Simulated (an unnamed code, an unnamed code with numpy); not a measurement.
# Strain and the band edges of TiO2, part 2 of 2

Wanted: volume and shear deformation potentials of TiO2, with elastic constants from the same runs. The cell was relaxed beforehand at this level; its volume lies 64.0 % under that of the starting entry.

unnamed code; DFT PBEsol, scalar-relativistic, plane waves, PAW; PAW set soft_1.

So far. Step 5 (Strained cell: uniform, -0.5 %): The pressure is 1.76 GPa.

### 8. Strained cell: along y, +0.5 %

A stretch along y gives the potentials and stresses for that axis.

The cell differs from the one that the last finished run ended in (a 6.480 → 6.513 Å, b 6.480 → 6.513 Å).

The input, input.yaml:

```yaml
crystal:
  lattice:
    - [3.1359913495, -5.7077689742, 0.0]
    - [3.1359913495, 5.7077689742, 0.0]
    - [0.0, 0.0, 3.8232371774]
  atoms:
    - { symbol: Ti, position: [0.75, 0.25, 1.2098512036] }
    - { symbol: Ti, position: [0.25, 0.25, 0.8903271109] }
    - { symbol: Ti, position: [0.25, 0.75, 1.2098512036] }
    - { symbol: Ti, position: [0.75, 0.75, 0.8903271109] }
    - { symbol: O, position: [0.6153417894, 0.8846582106, 0.1545354532] }
    - { symbol: O, position: [0.0, 0.0, 0.6573198688] }
    - { symbol: O, position: [0.75, 0.25, 0.6526819102] }
    - { symbol: O, position: [0.3846582106, 0.1153417894, 0.1545354532] }
    - { symbol: O, position: [0.25, 0.75, 0.6526819102] }
    - { symbol: O, position: [0.8846582106, 0.6153417894, 0.1545354532] }
    - { symbol: O, position: [0.1153417894, 0.3846582106, 0.1545354532] }
    - { symbol: O, position: [0.5, 0.5, 0.6573198688] }
kpoints:
  mp_grid: { grid: [4, 4, 6] }
hamiltonian:
  xc: pbesol
  pseudopotentials: { kind: paw, paw: { folder: soft_1 }, xc_functional: pbe }
scf:
  occupations: { method: gaussian, width: 0.01 }
  n_extra_bands: 11
output:
  forces: true
  stress: true
  eigenvalues: true
  eigenstates:
    kpoints:
      - [0.5, 0.5, 0.5]
      - [0.0, 0.0, 0.0]
      - [-0.199741473, -0.475741184, 0.0]
      - [-0.475741184, -0.199741473, 0.0]
      - [0.0, 0.0, 0.5]
  write_potential: true
  volumetric_format: npy
basis:
  ecutwfc: 600.0
relax:
  adjacent_minimum: "off"
  f_tol: 0.002
  max_steps: 30
```

On the command line:

```
$ dft run input.yaml --threads 4 --pin off --max-ram 16384MiB --backend cpu --events-out ev --progress --plain --runs-dir out
```

Numbers of over 12 decimals in the logs are rounded to 6 here.

Output:

```text
[...]
Crystal: 12 atoms, lattice volume = 136.868 Å³
Basis set: ecut = 600 eV, 4565 PW (Γ), exchange–correlation on 108×108×64 points (8 copies of the dense FFT grid, shifted against one another)
Bands: 59, of which v1, the nominal top of the filled ones, is band 48 counted from 1 (47 counted from 0)
Symmetry: 8 space group operations
[...]
- { symbol: Ti, position: [0.75, 0.75, 0.892631] }
    - { symbol: O, position: [0.615154, 0.884846, 0.153725] }
    - { symbol: O, position: [0, 0, 0.659110] }
    - { symbol: O, position: [0.75, 0.25, 0.651408] }
    - { symbol: O, position: [0.384846, 0.115154, 0.153725] }
    - { symbol: O, position: [0.25, 0.75, 0.651408] }
    - { symbol: O, position: [0.884846, 0.615154, 0.153725] }
    - { symbol: O, position: [0.115154, 0.384846, 0.153725] }
    - { symbol: O, position: [0.5, 0.5, 0.659110] }
[key lines of the parts left out:]
SCF converged after 5 iterations
Free energy (F): -14397.153412 eV
Fermi energy:    8.631598 eV
P = ⅓ Tr σ = -0.5342 GPa (-5.342 kbar)
```

It took 55 s on 4 threads of Arm Neoverse V1, shared host; peak memory 0.75 GiB; 3.6 min of CPU time.

From the run's Fermi level; bands 1 to 48 are filled. Levels at the listed points:

```csv
k1,k2,k3,band 46 (eV),band 47 (eV),band 48 (eV),band 49 (eV),band 50 (eV),band 51 (eV)
0.5,0.5,0.5,-2.158,-1.969,-1.758,1.191,1.926,1.959
0,0,0,-1.827,-1.58,-1.513,1.32,1.645,1.725
-0.1997,-0.4757,0,-1.861,-1.75,-1.559,1.331,1.569,1.758
-0.4757,-0.1997,0,-1.861,-1.75,-1.559,1.331,1.569,1.758
0,0,0.5,-2.08,-1.253,-1.191,1.476,1.593,1.976
```

### 9. Strained cell: along y, -0.5 %

The opposite sign, so that central differences cancel the even orders.

The cell differs from the one that the last finished run ended in (a 6.513 → 6.463 Å, b 6.513 → 6.463 Å, γ 122.4 → 121.9°).

input.yaml: that of step 8 with these lines changed.

```diff
@@ -2,4 +2,4 @@
   lattice:
-    - [3.1359913495, -5.7077689742, 0.0]
-    - [3.1359913495, 5.7077689742, 0.0]
+    - [3.1359913495, -5.6509752531, 0.0]
+    - [3.1359913495, 5.6509752531, 0.0]
     - [0.0, 0.0, 3.8232371774]
```

Output:

```text
[...]
Crystal: 12 atoms, lattice volume = 135.506 Å³
Basis set: ecut = 600 eV, 4497 PW (Γ), exchange–correlation on 108×108×64 points (8 copies of the dense FFT grid, shifted against one another)
Bands: 59, of which v1, the nominal top of the filled ones, is band 48 counted from 1 (47 counted from 0)
Symmetry: 8 space group operations
[...]
- { symbol: O, position: [0.615532, 0.884468, 0.155329] }
    - { symbol: O, position: [0, 0, 0.655537] }
    - { symbol: O, position: [0.75, 0.250000, 0.653956] }
    - { symbol: O, position: [0.384468, 0.115532, 0.155329] }
    - { symbol: O, position: [0.250000, 0.75, 0.653956] }
    - { symbol: O, position: [0.884468, 0.615532, 0.155329] }
    - { symbol: O, position: [0.115532, 0.384468, 0.155329] }
    - { symbol: O, position: [0.5, 0.5, 0.655537] }
[key lines of the parts left out:]
SCF converged after 5 iterations
Free energy (F): -14397.153411 eV
Fermi energy:    8.783159 eV
P = ⅓ Tr σ = 0.5458 GPa (5.458 kbar)
```

It took 57 s on 4 threads; peak memory 0.75 GiB.

From the run's Fermi level; bands 1 to 48 are filled. Levels at the listed points:

```csv
k1,k2,k3,band 46 (eV),band 47 (eV),band 48 (eV),band 49 (eV),band 50 (eV),band 51 (eV)
0.5,0.5,0.5,-2.181,-1.982,-1.774,1.204,1.955,1.975
0,0,0,-1.844,-1.55,-1.534,1.307,1.656,1.75
-0.1997,-0.4757,0,-1.878,-1.735,-1.58,1.341,1.603,1.747
-0.4757,-0.1997,0,-1.878,-1.735,-1.58,1.341,1.603,1.747
0,0,0.5,-2.037,-1.268,-1.204,1.488,1.598,1.996
```

### 10. Strained cell: along z, +0.5 %

A stretch along z gives the potentials and stresses for that axis.

The cell differs from the one that the last finished run ended in (a 6.463 → 6.488 Å, b 6.463 → 6.488 Å, c 3.823 → 3.842 Å, γ 121.9 → 122.2°).

input.yaml: that of step 9 with these lines changed.

```diff
@@ -2,5 +2,5 @@
   lattice:
-    - [3.1359913495, -5.6509752531, 0.0]
-    - [3.1359913495, 5.6509752531, 0.0]
-    - [0.0, 0.0, 3.8232371774]
+    - [3.1359913495, -5.6793721137, 0.0]
+    - [3.1359913495, 5.6793721137, 0.0]
+    - [0.0, 0.0, 3.8423533633]
   atoms:
```

Output:

```text
[...]
Crystal: 12 atoms, lattice volume = 136.868 Å³
Basis set: ecut = 600 eV, 4565 PW (Γ), exchange–correlation on 108×108×64 points (8 copies of the dense FFT grid, shifted against one another)
Bands: 59, of which v1, the nominal top of the filled ones, is band 48 counted from 1 (47 counted from 0)
Symmetry: 8 space group operations
[...]
- { symbol: O, position: [0.615310, 0.884690, 0.153870] }
    - { symbol: O, position: [0, 0, 0.658957] }
    - { symbol: O, position: [0.75, 0.250000, 0.650776] }
    - { symbol: O, position: [0.384690, 0.115310, 0.153870] }
    - { symbol: O, position: [0.250000, 0.75, 0.650776] }
    - { symbol: O, position: [0.884690, 0.615310, 0.153870] }
    - { symbol: O, position: [0.115310, 0.384690, 0.153870] }
    - { symbol: O, position: [0.500000, 0.500000, 0.658957] }
[key lines of the parts left out:]
SCF converged after 6 iterations
Free energy (F): -14397.154039 eV
Fermi energy:    8.637728 eV
P = ⅓ Tr σ = -0.4106 GPa (-4.106 kbar)
```

It took 55 s on 4 threads; peak memory 0.76 GiB.

From the run's Fermi level; bands 1 to 48 are filled. Levels at the listed points:

```csv
k1,k2,k3,band 46 (eV),band 47 (eV),band 48 (eV),band 49 (eV),band 50 (eV),band 51 (eV)
0.5,0.5,0.5,-2.178,-1.978,-1.771,1.2,1.931,1.959
0,0,0,-1.863,-1.569,-1.545,1.323,1.647,1.746
-0.1997,-0.4757,0,-1.894,-1.751,-1.589,1.338,1.603,1.759
-0.4757,-0.1997,0,-1.894,-1.751,-1.589,1.338,1.603,1.759
0,0,0.5,-2.063,-1.269,-1.2,1.484,1.592,1.98
```

The relaxation ends 0.3 meV an atom lower, with a largest force component of 0.0016 eV/Å.

### 11. Strained cell: along z, -0.5 %

The same strain reversed: the difference of the two runs gives the linear term.

The cell differs from the one that the last finished run ended in (c 3.842 → 3.804 Å).

input.yaml: that of step 10 with these lines changed.

```diff
@@ -4,3 +4,3 @@
     - [3.1359913495, 5.6793721137, 0.0]
-    - [0.0, 0.0, 3.8423533633]
+    - [0.0, 0.0, 3.8041209915]
   atoms:
```

Output:

```text
[...]
Crystal: 12 atoms, lattice volume = 135.506 Å³
Basis set: ecut = 600 eV, 4497 PW (Γ), exchange–correlation on 108×108×64 points (8 copies of the dense FFT grid, shifted against one another)
Bands: 59, of which v1, the nominal top of the filled ones, is band 48 counted from 1 (47 counted from 0)
Symmetry: 8 space group operations
[...]
- { symbol: O, position: [0.615366, 0.884634, 0.155216] }
    - { symbol: O, position: [0, 0, 0.655676] }
    - { symbol: O, position: [0.750000, 0.250000, 0.654574] }
    - { symbol: O, position: [0.384634, 0.115366, 0.155216] }
    - { symbol: O, position: [0.250000, 0.750000, 0.654574] }
    - { symbol: O, position: [0.884634, 0.615366, 0.155216] }
    - { symbol: O, position: [0.115366, 0.384634, 0.155216] }
    - { symbol: O, position: [0.500000, 0.500000, 0.655676] }
[key lines of the parts left out:]
SCF converged after 4 iterations
Free energy (F): -14397.153834 eV
Fermi energy:    8.776347 eV
P = ⅓ Tr σ = 0.4472 GPa (4.472 kbar)
```

Wall time 63 s (4 threads); peak memory 0.75 GiB.

From the run's Fermi level; bands 1 to 48 are filled. Levels at the listed points:

```csv
k1,k2,k3,band 46 (eV),band 47 (eV),band 48 (eV),band 49 (eV),band 50 (eV),band 51 (eV)
0.5,0.5,0.5,-2.16,-1.974,-1.763,1.196,1.951,1.976
0,0,0,-1.808,-1.562,-1.501,1.305,1.655,1.729
-0.1997,-0.4757,0,-1.844,-1.735,-1.55,1.334,1.568,1.747
-0.4757,-0.1997,0,-1.844,-1.735,-1.55,1.334,1.568,1.747
0,0,0.5,-2.054,-1.252,-1.196,1.48,1.599,1.993
```

The relaxation ends 0.3 meV an atom lower, with a largest force component of 2.3e-5 eV/Å.

### 12. Deformation potentials

Levels of different cells share no zero. Differences between bands need none; single edges are taken against the potential at the nuclei and a deep semicore band.

This step: DFT PBEsol, scalar-relativistic, plane waves, PAW; PAW set soft_1 (unnamed code with numpy post-processing).

Numbers from this step:

| Property | Result |
| --- | --- |
| modulus for uniform scaling (Voigt) | 112.6 GPa |
| conduction volume potential | 0.484 eV, from the deepest semicore band |
| valence volume potential | 0.23 eV, from the deepest semicore band |
| longitudinal constants | 280.9, 191.7, 142.8 GPa, along x, y and z of the run's Cartesian frame, ions relaxed |
| volume deformation potential of the gap | 0.255 eV, dE_gap/dlnV |

Central differences at +-0.005; hydro per unit volume strain; mean over a degenerate set; potential at the nuclei: smooth potential under a Gaussian of 0.2 Å, mean over atoms; neither reference gives absolute potentials; axial rows are left out, since a level close to the edge can cross it under strain. Deformation, by row:

```csv
strain,band,point,kx (Å⁻¹),ky (Å⁻¹),kz (Å⁻¹),"dE/d(strain), from the electrostatic potential at the nuclei (eV)",the same from the deepest semicore band (eV),lowest branch less the mean (eV),highest branch less the mean (eV)
hydro,conduction,U,0,0.553,-0.822,0.075,0.484,-,-
hydro,conduction,Γ,0,0,0,1.29,1.699,-,-
hydro,conduction,"(0.2,-0.52,0)",0.325,0.4,0,-0.199,0.21,-,-
hydro,valence,Z,0,0,-0.822,-0.179,0.23,-,-
```

One per cent more volume, by uniform scaling, moves the gap of 2.40 eV by +3 meV.

### 13. Outcome

| Quantity | Value |
| --- | --- |
| modulus for uniform scaling (Voigt) | 112.6 GPa |
| conduction volume potential | 0.484 eV, from the deepest semicore band |
| valence volume potential | 0.23 eV, from the deepest semicore band |
| longitudinal constants | 280.9, 191.7, 142.8 GPa, along x, y and z of the run's Cartesian frame, ions relaxed |
| volume deformation potential of the gap | 0.255 eV, dE_gap/dlnV |

The gap changes by 0.26 eV per unit of uniform volume strain; no pressure coefficient is given, since the simple scheme used here fails for monoclinic and triclinic cells, for very soft cells and where levels near the edge can cross. The gap hardly moves with uniform scaling of the cell. Differences between bands need no reference. Shifts of a single edge depend on the reference, and neither one used here is absolute. Principal masses come from a fit over all directions and scatter against single directions by up to about 15 % where the bands are not parabolic. The PAW files were made for PBE, whichever functional acts on the valence electrons.

[Launcher and loader lines and one remark on files are left out of these logs.]

[Logs are printed without paths, hosts, clocks, repeated set-up lines and the standing remarks that a program may print on its own settings, such as how far it seeks lower states.]

[Hosts, paths, dates, database ids (printed as entryN), source tags and the programs' standing remarks are cut or masked in the printed files.]
